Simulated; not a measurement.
# Li2H2Pt (model structure): what the settings do to the optical spectrum

Settings are changed, step by step, from a base run on Li2H2Pt (model structure). The cell was made here by substitution or stacking, whether or not such a phase is known.

Main program and level: unnamed code; DFT, PBE, plane-wave PAW, default files, scalar-relativistic, independent-particle optical response without local fields.

## (1) Set-up

The cell holds 5 atoms: 1 Pt, 2 Li and 2 H. Its edges and angles: a = 3.061 Å, b = 4.328 Å, c = 30.449 Å, α = 90.0°, β = 90.0°, γ = 45.0°. All Pd replaced by Pt in a single layer of Li2H2Pd. Vacuum lies along c. The height across the vacuum is the one that the program set for its solve, not the one typed.

## (2) Relaxation

The structure was built or cut out here, so it is relaxed before any spectrum is computed.

This step: DFT, PBE, plane-wave PAW, default files, scalar-relativistic, relaxation.

Contents of input.yaml:

```yaml
crystal:
  lattice:
    - [3.06066886, 0.0, 0.0]
    - [3.06066886, 3.06066886, 0.0]
    - [0.0, 0.0, 19.34437535]
  atoms:
    - { symbol: Pt, position: [0.0, 0.0, 0.5] }
    - { symbol: Li, position: [0.0, 0.5, 0.42362588] }
    - { symbol: Li, position: [0.0, 0.5, 0.57637412] }
    - { symbol: H, position: [0.0, 0.0, 0.41406762] }
    - { symbol: H, position: [0.0, 0.0, 0.58593238] }
  periodic: [true, true, false]
kpoints:
  mp_grid: { grid: [12, 12, 1] }
scf:
  occupations: { method: fermi_dirac, width: 0.05 }
hamiltonian:
  xc: pbe
  pseudopotentials: { kind: paw }
output:
  forces: true
  stress: true
relax:
  f_tol: 0.02
  max_steps: 50
  cell: {}
```

Launch:

```bash
> dft run input.yaml --threads 4 --pin off --max-ram 8192MiB --backend cpu --events-out ev --progress --plain --runs-dir out
```

Numbers of over 12 decimals in the logs are rounded to 6 here.

What it wrote:

```text
[...]
cell:  # Å, volume = 299.1291 Å³
    - [3.134304, 0, 0.0]
    - [3.134304, 3.134304, 0.0]
    - [0.0, 0.0, 30.449233]
  atoms:
    - { symbol: Pt, position: [0, 0, 0.317650] }
    - { symbol: Li, position: [0.0, 0.5, 0.272958] }
    - { symbol: Li, position: [0.0, 0.5, 0.362341] }
    - { symbol: H, position: [0, 0, 0.262670] }
    - { symbol: H, position: [0, 0, 0.372629] }
[key lines of the parts left out:]
SCF converged after 7 iterations
Free energy (F): -12966.362816 eV
Fermi energy:    -1.938569 eV
P = ½ c Tr σ = 0.0204 N/m
```

The job ended after 14 s (4 threads of Intel Xeon Platinum 8488C (Sapphire Rapids), shared host; peak memory 0.72 GiB; 49 s of CPU time).

With the open boundary the program solves in a cell lengthened to 30.4 Å along the normal; volumes below are of that cell.

The steps of the relaxation:

| step | energy less that of the first step (eV) | largest force component (eV/Å) | volume (Å³) |
| --- | --- | --- | --- |
| 1 | 0.0000 | 0.2413 | 285.24 |
| 2 | -0.0170 | 0.0894 | 287.86 |
| 3 | -0.0242 | 0.0484 | 292.34 |
| 4 | -0.0227 | 0.1070 | 304.04 |
| 5 | -0.0282 | 0.0038 | 298.16 |
| 6 | -0.0283 | 0.0010 | 299.13 |
| 7* | -0.0299 | 0.0010 | 299.13 |

Relaxation steps marked * repeat the geometry before them on a plane-wave basis chosen anew for their cell, so energy and pressure can jump there. Relaxation step 4 was tried and not accepted.

Forces are held to the 16 operations that the run works with; a distortion that breaks them can't arise in this run.

| cell as run | before | after | change |
| --- | --- | --- | --- |
| a (Å) | 3.061 | 3.134 | +2.4 % |
| b (Å) | 4.328 | 4.433 | +2.4 % |

The atoms that moved most (Å, along periodic axes as changes of fractional coordinates times the final cell, across vacuum about the mean position):

| atom | dx | dy | dz | length |
| --- | --- | --- | --- | --- |
| Li2 | 0.000 | 0.000 | 0.117 | 0.117 |
| Li3 | 0.000 | 0.000 | -0.117 | 0.117 |
| H5 | 0.000 | 0.000 | 0.012 | 0.012 |
| H4 | 0.000 | 0.000 | -0.012 | 0.012 |

The relaxed structure:

```xyz
5
Lattice="3.1343 0.0000 0.0000 3.1343 3.1343 0.0000 0.0000 0.0000 30.4492" Properties=species:S:1:pos:R:3
Pt    0.0000    0.0000    9.6722
Li    1.5672    1.5672    8.3114
Li    1.5672    1.5672   11.0330
H     0.0000    0.0000    7.9981
H     0.0000    0.0000   11.3463
```

The relaxation ends with a largest force component of 9.6e-4 eV/Å.

## (3) Spectrum

With the density converged, the vertical transitions are summed over the zone.

This step: DFT, PBE, plane-wave PAW, default files, scalar-relativistic, independent-particle optical response without local fields.

Contents of input.yaml:

```yaml
crystal:
  lattice:
    - [3.1343043553, 0.0, 0.0]
    - [3.1343043553, 3.1343043553, 0.0]
    - [0.0, 0.0, 18.35]
  atoms:
    - { symbol: Pt, position: [0.0, 0.0, 0.5] }
    - { symbol: Li, position: [0.0, 0.5, 0.4258411826] }
    - { symbol: Li, position: [0.0, 0.5, 0.5741588174] }
    - { symbol: H, position: [0.0, 0.0, 0.4087687843] }
    - { symbol: H, position: [0.0, 0.0, 0.5912312157] }
kpoints:
  mp_grid: { grid: [16, 16, 1] }
scf:
  occupations: { method: fermi_dirac, width: 0.05 }
hamiltonian:
  xc: pbe
  pseudopotentials: { kind: paw }
output:
  optics:
    e_range: [0, 20]
    de: 0.05
    sigma: 0.05
    drude_damping: 0.03
    nscf_kmesh: { grid: [22, 22, 1] }
    bands: { spectra_wanted_up_to: 20 }
```

What it wrote:

```text
[...]
Crystal: 5 atoms, lattice volume = 180.268 Å³
Basis set: ecut = 420 eV, 3557 PW (Γ)
Bands: 18, of which v1, the nominal top of the filled ones, is band 13 counted from 1 (12 counted from 0)
[...]
k-points: 45 of 256
[...]
SCF 1 converged in 9 iterations: F = -12966.372187 eV  dr2 = 1.03e-13
[...]
SCF converged after 9 iterations
Free energy (F): -12966.372187 eV
[...]
Fermi energy:    1.013301 eV
[...]
(head of the table of spectra)
# intraband_term = drude
# n_periodic_directions = 2
# eps1_interband_at_0(xx yy zz xy xz yz) = 81.785518 81.785518 2.329058 0.000000 0.000000 0.000000
# eps1_interband_at_0_completed(xx yy zz) = 81.808532 81.808532 2.349271
# k_sum = mesh_cells
# eps2_relative_error = 0.0070
# drude_weight_relative_error = 0.0070
# eps1_interband_at_0_relative_error = 0.0037
# f_sum_interband_n_eff(xx yy zz) = 15.826627 15.826627 17.542155
# f_sum_interband_n_eff_momentum_only(xx yy zz) = 10.858422 10.858422 11.839665
# fermi_ev = 1.041968
# fermi_mp_grid = 22 22 1
# fermi_mp_shift = 0 0 0
# occupation_method = fermi_dirac
# smearing_width_ev = 5e-2
# drude_damping_ev = 3e-2
# drude_plasma_energy_squared_ev2(xx yy zz xy xz yz) = 8.352558 8.352558 0.000000 0.000000 0.000000 0.000000
# drude_plasma_energy_ev(xx yy zz) = 2.890079 2.890079 0.000000
# f_sum_intraband_n_eff(xx yy zz) = 1.092002 1.092002 0.000000
# f_sum_n_eff(xx yy zz) = 16.918628 16.918628 17.542155 of n_electrons = 26.000000
```

Wall time 40 s (4 threads); peak memory 1.9 GiB; 2.4 min of CPU time.

Numbers from this step:

| Item | Value |
| --- | --- |
| strongest absorbance peak | 10.86 eV |
| peak absorbance | 23.41 % |
| bands summed | 85 |
| spectra valid up to | 28.75 eV |
| program's estimate of the k-sum error in Im epsilon | 0.7 % |
| electrons in the f-sum | 16.92 |

The absorbance of the free sheet, E ∥ x or y has structure finer than the step of the table below, so its rows give means over 1 eV, whole bins alone (the curve runs from 0.3 to 20 eV). Peaks (eV: height): 0.5: 14.1, 7.6: 10.9, 8.6: 8.43, 10.8: 23.4, 16.5: 7.29.

The absorbance of the free sheet, E ∥ x or y by photon energy; means over each step:

| photon energy (eV) | absorbance of the free sheet, E ∥ x or y (%) |
| --- | --- |
| 1 | 5.02 |
| 2 | 0.934 |
| 3 | 0.751 |
| 4 | 1.86 |
| 5 | 1.63 |
| 6 | 2.17 |
| 7 | 3.55 |
| 8 | 7.16 |
| 9 | 5.93 |
| 10 | 7.13 |
| 11 | 12.5 |
| 12 | 5.12 |
| 13 | 4.91 |
| 14 | 4.65 |
| 15 | 4.67 |
| 16 | 6.36 |
| 17 | 5.35 |
| 18 | 3.53 |
| 19 | 3.20 |

## (4) Open boundary along the normal

Images of the sheet along the normal can still act on each other, so their distance or their coupling is changed.

input.yaml: that of step 3 with these lines changed.

```diff
@@ -11,2 +11,3 @@
     - { symbol: H, position: [0.0, 0.0, 0.5912312157] }
+  periodic: [true, true, false]
 kpoints:
```

What it wrote:

```text
[...]
Crystal: 5 atoms, lattice volume = 299.592 Å³
Basis set: ecut = 420 eV, 5909 PW (Γ)
Bands: 18, of which v1, the nominal top of the filled ones, is band 13 counted from 1 (12 counted from 0)
[...]
k-points: 45 of 256
[...]
SCF 1 converged in 9 iterations: F = -12966.372148 eV  dr2 = 2.47e-12
[...]
SCF converged after 9 iterations
Free energy (F): -12966.372148 eV
[...]
Fermi energy:    -1.934108 eV
[...]
(head of the table of spectra)
# intraband_term = drude
# n_periodic_directions = 2
[...]
# eps1_interband_at_0_completed(xx yy zz) = 49.602275 49.602275 1.812381
# k_sum = mesh_cells
# eps2_relative_error = 0.0070
# drude_weight_relative_error = 0.0068
# eps1_interband_at_0_relative_error = 0.0039
# f_sum_interband_n_eff(xx yy zz) = 16.006367 16.006367 17.666598
# f_sum_interband_n_eff_momentum_only(xx yy zz) = 10.955431 10.955431 11.905552
# fermi_ev = -1.905395
# fermi_mp_grid = 22 22 1
# fermi_mp_shift = 0 0 0
# occupation_method = fermi_dirac
# smearing_width_ev = 5e-2
# drude_damping_ev = 3e-2
[...]
# drude_plasma_energy_ev(xx yy zz) = 2.241644 2.241644 0.000000
# f_sum_intraband_n_eff(xx yy zz) = 1.091815 1.091815 0.000000
# f_sum_n_eff(xx yy zz) = 17.098182 17.098182 17.666598 of n_electrons = 26.000000
```

Run time: 79 s. Hardware: 4 threads; peak memory 3 GiB; 5.1 min of CPU time.

Numbers from this step:

| Quantity | Value |
| --- | --- |
| strongest absorbance peak | 10.90 eV |
| peak absorbance | 22.97 % |
| bands summed | 123 |
| spectra valid up to | 29.44 eV |
| electrons in the f-sum | 17.10 |

The absorbance of the free sheet has structure finer than the step of the table below, so its rows give means over 0.5 eV, whole bins alone (the curve runs from 0.3 to 20 eV). Peaks (eV: height): base run 0.45: 14.1, 7.60: 10.9, 8.60: 8.43, 10.85: 23.4, 16.50: 7.29; open boundary along the normal 0.45: 14.1, 7.60: 10.8, 10.90: 23.0, 11.30: 11.8, 16.20: 11.1.

The runs together. The absorbance of the free sheet by photon energy; means over each step:

| photon energy (eV) | base run (%) | open boundary along the normal (%) |
| --- | --- | --- |
| 1.0 | 4.71 | 4.71 |
| 1.5 | 2.09 | 2.09 |
| 2.0 | 0.835 | 0.835 |
| 2.5 | 0.557 | 0.557 |
| 3.0 | 0.754 | 0.754 |
| 3.5 | 1.03 | 1.03 |
| 4.0 | 2.26 | 2.26 |
| 4.5 | 1.66 | 1.65 |
| 5.0 | 1.70 | 1.71 |
| 5.5 | 1.92 | 2.04 |
| 6.0 | 2.31 | 2.01 |
| 6.5 | 2.05 | 2.30 |
| 7.0 | 3.17 | 3.14 |
| 7.5 | 7.42 | 7.41 |
| 8.0 | 6.19 | 6.21 |
| 8.5 | 7.34 | 7.33 |
| 9.0 | 5.23 | 5.23 |
| 9.5 | 5.90 | 5.67 |
| 10.0 | 7.10 | 7.07 |
| 10.5 | 8.87 | 10.1 |
| 11.0 | 15.3 | 14.4 |
| 11.5 | 8.02 | 7.52 |
| 12.0 | 4.76 | 5.33 |
| 12.5 | 4.91 | 4.98 |
| 13.0 | 5.01 | 4.66 |
| 13.5 | 4.50 | 4.41 |
| 14.0 | 4.83 | 5.26 |
| 14.5 | 4.07 | 4.16 |
| 15.0 | 4.60 | 4.74 |
| 15.5 | 5.96 | 5.33 |
| 16.0 | 6.12 | 6.68 |
| 16.5 | 6.72 | 6.33 |
| 17.0 | 5.24 | 4.82 |
| 17.5 | 4.14 | 4.36 |
| 18.0 | 3.57 | 3.87 |
| 18.5 | 3.10 | 3.33 |
| 19.0 | 3.25 | 3.39 |
| 19.5 | 3.31 | 3.12 |

The strongest peak stays at 10.9 eV, at 2.0 times the base run's time.

## (5) Spin-orbit coupling

Spin-orbit coupling splits p, d and f bands, most on heavy atoms, and doubles the states to solve for.

This step: DFT, PBE, plane-wave PAW, default files, with spin-orbit coupling, independent-particle optical response without local fields.

input.yaml: that of step 4 with these lines changed.

```diff
@@ -11,3 +11,2 @@
     - { symbol: H, position: [0.0, 0.0, 0.5912312157] }
-  periodic: [true, true, false]
 kpoints:
@@ -18,3 +17,6 @@
   xc: pbe
-  pseudopotentials: { kind: paw }
+  pseudopotentials: { kind: paw_fr }
+magnetization:
+  noncollinear: true
+  spin_orbit: true
 output:
```

What it wrote:

```text
[...]
Crystal: 5 atoms, lattice volume = 180.268 Å³
Basis set: ecut = 420 eV, 3557 PW (Γ)
Bands: 36, of which v1, the nominal top of the filled ones, is band 26 counted from 1 (25 counted from 0)
[...]
k-points: 45 of 256
[...]
SCF 1 converged in 10 iterations: F = -13000.924550 eV  dr2 = 2.15e-13
[...]
SCF converged after 10 iterations
Magnetization: |M| = 0.0000 μB,  M = (+0.0000, +0.0000, +0.0000) μB
[...]
Free energy (F): -13000.924550 eV
[...]
Fermi energy:    1.049076 eV
[...]
(head of the table of spectra)
# intraband_term = drude
# n_periodic_directions = 2
[...]
# eps1_interband_at_0_completed(xx yy zz) = 56.437285 56.437285 2.351099
# k_sum = mesh_cells
# eps2_relative_error = 0.0091
# drude_weight_relative_error = 0.0075
# eps1_interband_at_0_relative_error = 0.0037
# f_sum_interband_n_eff(xx yy zz) = 16.064369 16.064369 17.532299
# f_sum_interband_n_eff_momentum_only(xx yy zz) = 11.026093 11.026093 11.889681
# fermi_ev = 1.064625
# fermi_mp_grid = 22 22 1
# fermi_mp_shift = 0 0 0
# occupation_method = fermi_dirac
# smearing_width_ev = 5e-2
# drude_damping_ev = 3e-2
[...]
# drude_plasma_energy_ev(xx yy zz) = 2.535671 2.535671 0.000000
# f_sum_intraband_n_eff(xx yy zz) = 0.840600 0.840600 0.000000
# f_sum_n_eff(xx yy zz) = 16.904970 16.904970 17.532299 of n_electrons = 26.000000
```

Run time: 9.9 min. Hardware: 4 threads; peak memory 3.6 GiB.

This step gave:

| Quantity | Value |
| --- | --- |
| strongest absorbance peak | 10.68 eV |
| peak absorbance | 19.08 % |
| bands summed | 169 |
| spectra valid up to | 28.63 eV |
| program's estimate of the k-sum error in Im epsilon | 0.91 % |
| electrons in the f-sum | 16.90 |

The absorbance of the free sheet has structure finer than the step of the table below, so its rows give means over 0.5 eV, whole bins alone (the curve runs from 0.3 to 20 eV). Peaks (eV: height): base run 0.45: 14.1, 7.60: 10.9, 8.60: 8.43, 10.85: 23.4, 16.50: 7.29; spin-orbit coupling 0.90: 9.17, 7.65: 12.0, 10.15: 9.90, 10.70: 18.7, 11.20: 13.2, 16.25: 7.36.

The runs together. Table of absorbance of the free sheet by photon energy; means over each step:

| photon energy (eV) | base run (%) | spin-orbit coupling (%) |
| --- | --- | --- |
| 1.0 | 4.71 | 5.73 |
| 1.5 | 2.09 | 2.17 |
| 2.0 | 0.835 | 1.02 |
| 2.5 | 0.557 | 0.742 |
| 3.0 | 0.754 | 0.913 |
| 3.5 | 1.03 | 1.21 |
| 4.0 | 2.26 | 2.24 |
| 4.5 | 1.66 | 1.99 |
| 5.0 | 1.70 | 2.05 |
| 5.5 | 1.92 | 2.12 |
| 6.0 | 2.31 | 2.54 |
| 6.5 | 2.05 | 2.29 |
| 7.0 | 3.17 | 2.80 |
| 7.5 | 7.42 | 7.26 |
| 8.0 | 6.19 | 6.50 |
| 8.5 | 7.34 | 6.63 |
| 9.0 | 5.23 | 5.57 |
| 9.5 | 5.90 | 5.85 |
| 10.0 | 7.10 | 8.37 |
| 10.5 | 8.87 | 11.4 |
| 11.0 | 15.3 | 11.1 |
| 11.5 | 8.02 | 7.69 |
| 12.0 | 4.76 | 5.28 |
| 12.5 | 4.91 | 5.38 |
| 13.0 | 5.01 | 5.07 |
| 13.5 | 4.50 | 4.90 |
| 14.0 | 4.83 | 4.61 |
| 14.5 | 4.07 | 4.13 |
| 15.0 | 4.60 | 4.29 |
| 15.5 | 5.96 | 5.97 |
| 16.0 | 6.12 | 6.13 |
| 16.5 | 6.72 | 6.26 |
| 17.0 | 5.24 | 5.60 |
| 17.5 | 4.14 | 4.06 |
| 18.0 | 3.57 | 3.46 |
| 18.5 | 3.10 | 3.10 |
| 19.0 | 3.25 | 3.17 |
| 19.5 | 3.31 | 3.70 |

The strongest peak goes from 10.9 to 10.7 eV, at 15 times the base run's time.

## (6) One more variant

In this try the input is made faulty on purpose, to show what that does.

This step: DFT, PBE, plane-wave PAW, default files, scalar-relativistic, independent-particle optical response without local fields.

input.yaml: that of step 5 with these lines changed.

```diff
@@ -15,8 +15,6 @@
   occupations: { method: fermi_dirac, width: 0.05 }
+  max_iter: 60
 hamiltonian:
   xc: pbe
-  pseudopotentials: { kind: paw_fr }
-magnetization:
-  noncollinear: true
-  spin_orbit: true
+  pseudopotentials: { kind: paw }
 output:
@@ -25,3 +23,3 @@
     de: 0.05
-    sigma: 0.05
+    sigma: "0.1 ev"
     drude_damping: 0.03
```

What it wrote:

```text
Error: YAML parse error: error: line 24 column 12: unknown unit factor `ev` — a unit is read by its exact case: `eV` is a unit here, `ev` is not
  --> <input>:24:12
   |
22 |     e_range: [0, 20]
23 |     de: 0.05
24 |     sigma: "0.1 ev"
   |            ^ unknown unit factor `ev` — a unit is read by its exact case: `eV` is a unit here, `ev` is not
25 |     drude_damping: 0.03
26 |     nscf_kmesh: { grid: [22, 22, 1] }
   |
```

The job ended after 0.03 s (4 threads; peak memory 0.03 GiB).

The run ended with an error.

The program's message: “Error: YAML parse error: error: line 24 column 12: unknown unit factor `ev` — a unit is read by its exact case: `eV` is a unit here, `ev` is not”

The change that led to it: output.optics.sigma = "0.1 ev".

The cure is to go back to the base run's input.

## (7) Biaxial strain, x +2.0 %, y +2.0 %

Deforming the cell changes overlaps and with them gaps and oscillator strengths.

input.yaml: that of step 6 with these lines changed.

```diff
@@ -2,4 +2,4 @@
   lattice:
-    - [3.1343043553, 0.0, 0.0]
-    - [3.1343043553, 3.1343043553, 0.0]
+    - [3.1969904424, 0.0, 0.0]
+    - [3.1969904424, 3.1969904424, 0.0]
     - [0.0, 0.0, 18.35]
@@ -12,6 +12,5 @@
 kpoints:
-  mp_grid: { grid: [16, 16, 1] }
+  mp_grid: { grid: [15, 15, 1] }
 scf:
   occupations: { method: fermi_dirac, width: 0.05 }
-  max_iter: 60
 hamiltonian:
@@ -23,3 +22,3 @@
     de: 0.05
-    sigma: "0.1 ev"
+    sigma: 0.05
     drude_damping: 0.03
```

What it wrote:

```text
[...]
Crystal: 5 atoms, lattice volume = 187.551 Å³
Basis set: ecut = 420 eV, 3669 PW (Γ)
Bands: 18, of which v1, the nominal top of the filled ones, is band 13 counted from 1 (12 counted from 0)
[...]
k-points: 36 of 225
[...]
SCF 1 converged in 8 iterations: F = -12966.356914 eV  dr2 = 6.41e-12
[...]
SCF converged after 8 iterations
Free energy (F): -12966.356914 eV
[...]
Fermi energy:    0.861418 eV
[...]
(head of the table of spectra)
# intraband_term = drude
# n_periodic_directions = 2
[...]
# eps1_interband_at_0_completed(xx yy zz) = 53.296114 53.296114 2.301975
# k_sum = mesh_cells
# eps2_relative_error = 0.0053
# drude_weight_relative_error = 0.0035
# eps1_interband_at_0_relative_error = 0.0038
# f_sum_interband_n_eff(xx yy zz) = 15.913749 15.913749 17.532828
# f_sum_interband_n_eff_momentum_only(xx yy zz) = 10.868956 10.868956 11.833010
# fermi_ev = 0.761939
# fermi_mp_grid = 22 22 1
# fermi_mp_shift = 0 0 0
# occupation_method = fermi_dirac
# smearing_width_ev = 5e-2
# drude_damping_ev = 3e-2
[...]
# drude_plasma_energy_ev(xx yy zz) = 2.721544 2.721544 0.000000
# f_sum_intraband_n_eff(xx yy zz) = 1.007477 1.007477 0.000000
# f_sum_n_eff(xx yy zz) = 16.921226 16.921226 17.532828 of n_electrons = 26.000000
```

It took 43 s on 4 threads; peak memory 1.9 GiB.

This step gave:

| Item | Value |
| --- | --- |
| strongest absorbance peak | 10.67 eV |
| peak absorbance | 23.90 % |
| bands summed | 88 |
| spectra valid up to | 29.44 eV |
| program's estimate of the k-sum error in Im epsilon | 0.53 % |
| electrons in the f-sum | 16.92 |

The atoms keep their fractional positions in the strained cell; they aren't relaxed.

(Part 1 of 2 ends here.)

[Logs are printed without paths, hosts, clocks, repeated set-up lines and the standing remarks that a program may print on its own settings, such as how far it seeks lower states.]

[Hosts, paths, dates, database ids (printed as entryN), source tags and the programs' standing remarks are cut or masked in the printed files.]
